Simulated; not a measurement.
Computed results, one entry a study.

SrBi3 (Pm-3m): electron–phonon coupling and resistivity. It takes space group Pm-3m (No. 221, cubic). The conventional cell has a = 4.984 Å, b = 4.984 Å, c = 4.984 Å, α = 90.00°, β = 90.00°, γ = 90.00°. Nearest to Sr lie 12 Bi at 3.52 Å. Nearest to Bi lie 8 Bi at 3.52 Å and 4 Sr at 3.52 Å. Farther neighbours are not listed. The calculation used DFT PBEsol, scalar-relativistic, plane waves, PAW, with cutoff 420 eV, 4×4×4 k-mesh, Methfessel-Paxton occupations, smearing width 0.2 eV, 8×8×8 scattering mesh, 2×2×2 q-mesh in one of its runs. The run is PBEsol, q 2×2×2, k 4×4×4, scattering 8×8×8, the coupling constant λ is 0.809 and the log mean phonon energy ħω_log is 6.06 meV. The states at the Fermi level are 0.977 states/eV/spin/cell and the resistivity at 300 K is 23.6 μΩ cm. The Drude plasma energy is 6.50 eV. The resistivity times mean free path is 12.4 × 10⁻¹⁶ Ω m². The Hall coefficient at 300 K is 21 × 10⁻¹¹ m³/C, the change between its two finest scattering meshes is λ 1 %, resistivity at 300 K 23 % and the time of that run is 2.3 min. It took 6 runs, 5 min in all on 8 threads of Arm Neoverse V2, shared host (the runs of this entry). On the last rung that gave a resistivity at the base settings (q 2×2×2, k 4×4×4, scattering 8×8×8), SrBi3 (Pm-3m) has λ = 0.81 and a phonon-limited resistivity of 23.6 μΩ cm at 300 K. The Sommerfeld coefficient follows from γ = (π²/3) k_B² N(E_F)(1 + λ) with both spins counted, 8.33 with the factor and 4.61 without (mJ/(mol K²), run with q 2×2×2, k 4×4×4, scattering 8×8×8). The resistivity is not converged: the component that moves most changes by 23 % between the two finest meshes at 300 K. No spin–orbit coupling, which matters for Bi. A finer rung stopped at an imaginary mode of its scattering step, so the stability of the lattice, and with it these numbers, is not settled. In the run quoted no mode is imaginary at the wavevectors of the 2×2×2 mesh; another run of the session found or stopped at an imaginary mode. Only scattering by harmonic phonons counts; impurities, grain boundaries and thermal expansion are left out.

```xyz
4
Lattice="4.9836 0.0000 0.0000 0.0000 4.9836 0.0000 0.0000 0.0000 4.9836" Properties=species:S:1:pos:R:3 pbc="T T T"
Sr    0.0000    0.0000    0.0000
Bi    2.4918    2.4918    0.0000
Bi    2.4918    0.0000    2.4918
Bi    0.0000    2.4918    2.4918
```

[Logs are printed without paths, hosts, clocks, repeated set-up lines and the standing remarks that a program may print on its own settings, such as how far it seeks lower states.]

[Hosts, paths, dates, database ids (printed as entryN), source tags and the programs' standing remarks are cut or masked in the printed files.]
